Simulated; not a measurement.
**Moving the knobs of a GW run on Ge3N4 (Fd-3m)**

Aim: change settings of a G0W0 run on Ge3N4 (Fd-3m) and see what moves.

Program: an electronic-structure code. Level of theory: G0W0 on PBE, plane waves, PAW; PAW set soft_1. Results are calculated unless marked as measured.

Report form: the programs' logs are mostly left out.

### 1. The starting structure

It takes space group Fd-3m (No. 227, cubic). Conventional cell: a = 8.309 Å, b = 8.309 Å, c = 8.309 Å, α = 90.00°, β = 90.00°, γ = 90.00°. Nearest to Ge lie 6 N at 2.01 Å. Nearest to Ge lie 4 N at 1.92 Å. Nearest to N lie 4 Ge at 1.92 to 2.01 Å. Farther neighbours and most contacts between anions are not listed.

Structure file:

```cif
data_structure
_symmetry_space_group_name_H-M 'Fd-3m:1'
_symmetry_Int_Tables_number 227
_cell_length_a 8.3091
_cell_length_b 8.3091
_cell_length_c 8.3091
_cell_angle_alpha 90.000
_cell_angle_beta 90.000
_cell_angle_gamma 90.000
_cell_volume 573.67
loop_
_atom_site_label
_atom_site_type_symbol
_atom_site_symmetry_multiplicity
_atom_site_Wyckoff_symbol
_atom_site_fract_x
_atom_site_fract_y
_atom_site_fract_z
_atom_site_occupancy
Ge1 Ge 16 c 0.12500 0.12500 0.12500 1
Ge2 Ge 8 b 0.00000 0.00000 0.50000 1
N1 N 32 e 0.38320 0.88320 0.38320 1
```

The cell and positions come from the Crystallography Open Database and are kept as given unless a step says otherwise. This is not the form that Ge3N4 usually takes at ambient conditions.

### 2. The base run: 2×2×2 mesh, 365 empty bands, screening to 108 eV, PAW set soft_1 files

Now the one-shot GW correction: screening in the RPA, then the self-energy of the levels asked for. This step takes PAW set soft_1 files.

input.yaml

```yaml
crystal:
  lattice:
    - [0.0, 4.15455, 4.15455]
    - [4.15455, 0.0, 4.15455]
    - [4.15455, 4.15455, 0.0]
  atoms:
    - { symbol: Ge, position: [0.625, 0.625, 0.625] }
    - { symbol: Ge, position: [0.125, 0.625, 0.625] }
    - { symbol: Ge, position: [0.625, 0.625, 0.125] }
    - { symbol: Ge, position: [0.625, 0.125, 0.625] }
    - { symbol: Ge, position: [0.0, 0.0, 0.0] }
    - { symbol: Ge, position: [0.25, 0.25, 0.25] }
    - { symbol: "N", position: [0.3832, 0.3832, 0.3832] }
    - { symbol: "N", position: [0.3996, 0.8668, 0.8668] }
    - { symbol: "N", position: [0.3832, 0.3832, 0.8504] }
    - { symbol: "N", position: [0.8668, 0.3996, 0.8668] }
    - { symbol: "N", position: [0.8504, 0.3832, 0.3832] }
    - { symbol: "N", position: [0.8668, 0.8668, 0.8668] }
    - { symbol: "N", position: [0.3832, 0.8504, 0.3832] }
    - { symbol: "N", position: [0.8668, 0.8668, 0.3996] }
kpoints:
  mp_grid: { grid: [2, 2, 2] }
hamiltonian:
  xc: pbe
  pseudopotentials: { kind: paw, paw: { folder: soft_1 } }
scf:
  occupations: { method: fixed }
gw:
  n_empty_bands: 365
  ecut_chi: 108
  qp_bands: [v4, c4]
  qp_kpoints: band_edges
  screening: { model: contour_deformation }
```

Command:

```bash
$ dft run input.yaml --threads 2 --pin off --max-ram 73728MiB --backend cuda --events-out ev --progress --plain --runs-dir out --devices 1 --max-vram 13GiB
```

The job ended after 5.9 s (1 × NVIDIA H100 80GB HBM3 (shared by 6 runs) with 2 threads of AMD EPYC 7R13 (Zen 3), shared host; peak memory 1.2 GiB).

Numbers from this step:

| Item | Value |
| --- | --- |
| bands summed | 427 |
| RPA ε∞ on this mesh (eigenvalues) | 10.34, 10.34, 10.34 |
| plane waves in the screening matrix | 339 |
| q-points in the mesh | 8 |
| G0W0 gap on the mesh | 2.766 eV |
| k of the valence top | 0, 0, 0 |
| k of the conduction bottom | 0, 0, 0 |
| starting gap on the mesh | 1.856 eV |
| Z at the valence top | 0.7620 |
| Z at the conduction bottom | 0.8049 |
| least direct G0W0 gap on the computed points | 2.766 eV |

The gap on the mesh goes from 1.86 eV to 2.77 eV, a correction of +0.91 eV, though a band edge has moved to another state.

### 3. Variant: all filled levels at the zone centre

Edit input.yaml of step 2 so:

```diff
@@ -28,6 +28,6 @@
 gw:
-  n_empty_bands: 365
-  ecut_chi: 108
-  qp_bands: [v4, c4]
-  qp_kpoints: band_edges
+  n_empty_bands: 325
+  ecut_chi: 100
+  qp_bands: [lowest, c2]
+  qp_kpoints: [[0, 0, 0]]
   screening: { model: contour_deformation }
```

Elapsed: 6.6 s, on 1 × NVIDIA H100 80GB HBM3 (shared by 6 runs) with 2 threads; peak memory 1.2 GiB; 8.2 s of CPU time.

Absolute levels on the run's own zero. QP, by row, the first 40 of 64 rows:

```tsv
k index	band	KS (eV)	Sigma_x (eV)	Sigma_c (eV)	Vxc (eV)	Z	QP linearised (eV)	QP (eV)	source	doubts
0	1	-12.89	-62.12	10.98	-47.03	0.7368	-17.28	-17.01	root	energies_apart
0	2	-12.89	-62.12	10.98	-47.03	0.7368	-17.28	-17.01	root	energies_apart
0	3	-12.89	-62.12	10.98	-47.03	0.7368	-17.28	-17.01	root	energies_apart
0	4	-12.88	-62.19	10.97	-47.09	0.7371	-17.27	-17	root	energies_apart
0	5	-12.88	-62.19	10.97	-47.09	0.7371	-17.27	-17	root	energies_apart
0	6	-12.88	-62.19	10.97	-47.09	0.7371	-17.27	-17	root	energies_apart
0	7	-12.81	-62.39	10.92	-47.34	0.7368	-17.22	-16.94	root	energies_apart
0	8	-12.81	-62.39	10.92	-47.34	0.7368	-17.22	-16.94	root	energies_apart
0	9	-12.81	-62.43	10.92	-47.38	0.7372	-17.22	-16.93	root	energies_apart
0	10	-12.81	-62.43	10.92	-47.38	0.7372	-17.22	-16.93	root	energies_apart
0	11	-12.46	-61.57	10.99	-46.41	0.7451	-16.89	-16.64	root	energies_apart
0	12	-12.46	-61.57	10.99	-46.41	0.7451	-16.89	-16.64	root	energies_apart
0	13	-12.46	-61.57	10.99	-46.41	0.7451	-16.89	-16.64	root	energies_apart
0	14	-12.4	-61.7	10.8	-46.75	0.7468	-16.82	-16.55	root	energies_apart
0	15	-12.35	-62.15	10.89	-47.02	0.7489	-16.85	-16.58	root	energies_apart
0	16	-12.35	-62.15	10.89	-47.02	0.7489	-16.85	-16.58	root	energies_apart
0	17	-12.26	-62.32	10.83	-47.28	0.7483	-16.74	-16.46	root	energies_apart
0	18	-12.26	-62.32	10.83	-47.28	0.7483	-16.74	-16.46	root	energies_apart
0	19	-12.26	-62.32	10.83	-47.28	0.7483	-16.74	-16.46	root	energies_apart
0	20	-12.26	-62.55	10.96	-47.3	0.7488	-16.81	-16.55	root	energies_apart
0	21	-12.26	-62.55	10.96	-47.3	0.7488	-16.81	-16.55	root	energies_apart
0	22	-12.26	-62.55	10.96	-47.3	0.7488	-16.81	-16.55	root	energies_apart
0	23	-12.23	-62.37	10.82	-47.34	0.7478	-16.7	-16.43	root	energies_apart
0	24	-12.23	-62.37	10.82	-47.34	0.7478	-16.7	-16.43	root	energies_apart
0	25	-12.23	-62.37	10.82	-47.34	0.7478	-16.7	-16.43	root	energies_apart
0	26	-12.21	-62.48	10.88	-47.35	0.748	-16.73	-16.46	root	energies_apart
0	27	-12.21	-62.48	10.88	-47.35	0.748	-16.73	-16.46	root	energies_apart
0	28	-12.17	-62.58	10.83	-47.53	0.7484	-16.66	-16.39	root	energies_apart
0	29	-12.17	-62.58	10.83	-47.53	0.7484	-16.66	-16.39	root	energies_apart
0	30	-12.17	-62.58	10.83	-47.53	0.7484	-16.66	-16.39	root	energies_apart
0	31	-6.341	-26.54	9.35	-16.51	0.6591	-7.022	-7.016	root	
0	32	-3.54	-27.28	8.788	-17.85	0.6943	-4.192	-4.182	root	
0	33	-2.522	-27.76	8.67	-18.41	0.6987	-3.219	-3.209	root	
0	34	-2.522	-27.76	8.67	-18.41	0.6987	-3.219	-3.209	root	
0	35	-2.522	-27.76	8.67	-18.41	0.6987	-3.219	-3.209	root	
0	36	-1.518	-29.08	8.377	-19.98	0.7078	-2.254	-2.245	root	
0	37	-1.518	-29.08	8.377	-19.98	0.7078	-2.254	-2.245	root	
0	38	-1.518	-29.08	8.377	-19.98	0.7078	-2.254	-2.245	root	
0	39	1.089	-21.98	5.519	-15.78	0.7424	0.4081	0.4133	root	
0	40	2.098	-21.56	5.293	-15.67	0.7291	1.494	1.5	root
```

Against the base:

```tsv
setting	base	variant
empty bands	365	325
screening cutoff (eV)	108	100
levels asked	v4 to c4	lowest to c2
points asked	band edges	[[0, 0, 0]]
```

### 4. Variant: other PAW set

This step: G0W0 on PBE, plane waves, PAW.

Edit input.yaml of step 3 so:

```diff
@@ -24,3 +24,3 @@
   xc: pbe
-  pseudopotentials: { kind: paw, paw: { folder: soft_1 } }
+  pseudopotentials: { kind: paw, source: jth }
 scf:
@@ -30,4 +30,4 @@
   ecut_chi: 100
-  qp_bands: [lowest, c2]
-  qp_kpoints: [[0, 0, 0]]
+  qp_bands: [v4, c4]
+  qp_kpoints: band_edges
   screening: { model: contour_deformation }
```

Elapsed: 15 s, on 1 × NVIDIA H100 80GB HBM3 (shared by 6 runs) with 2 threads; peak memory 1.7 GiB.

The G0W0 gap on the mesh is 2.752 eV.

Against the base:

```tsv
setting	base	variant
files	PAW set soft_1	JTH PAW
empty bands	365	325
screening cutoff (eV)	108	100
```

```tsv
quantity	variant	base
starting gap on the mesh	1.851	1.856
G0W0 gap on the mesh	2.752	2.766
least direct G0W0 gap on the computed points	2.752	2.766
Z at the valence top	0.762	0.762
Z at the conduction bottom	0.804	0.805
```

### 5. Summary of results

| Property | Result |
| --- | --- |
| base | 2.77 eV, 5.9 s |
| all filled levels at the zone centre | direct gap at the listed points 2.76 eV, 6.6 s |
| other PAW set | 2.75 eV, 15 s |

**Reading.** All filled levels at the zone centre: only the listed points were computed; the least direct gap there is 2.76 eV, with empty bands, screening cutoff, levels asked and points asked changed against the base. Other PAW set: the gap moves by −0.01 eV and the time by a factor of 2.5 (the plane-wave cutoff goes from 420 to 1320 eV). The variant differs from the base in files, empty bands and screening cutoff together, so the change can't be laid to one of them. All runs here use a coarse mesh and modest cutoffs; they test settings and are not final values. The 2×2×2 mesh is coarse for this cell (its supercell is 12 Å along the shortest edge). The RPA ε∞ on it, from the PBE start, is 10.34; such meshes misread the long-range screening, most where the gap is narrow. The many-body steps are scalar-relativistic: spin-orbit coupling is not in them.

[Paths, hosts, dates, memory and timing lines, banners, echoed tables and standing remarks are left out of the program output.]

[Logs are printed without paths, hosts, clocks, repeated set-up lines and the standing remarks that a program may print on its own settings, such as how far it seeks lower states.]

[Runs of the session that timed out or met a known fault of the program may be left out.]

[Cells called generated may have been cut or substituted from an entry of the Crystallography Open Database or the Materials Project.]

[Hosts, paths, dates, database ids (printed as entryN), source tags and the programs' standing remarks are cut or masked in the printed files.]
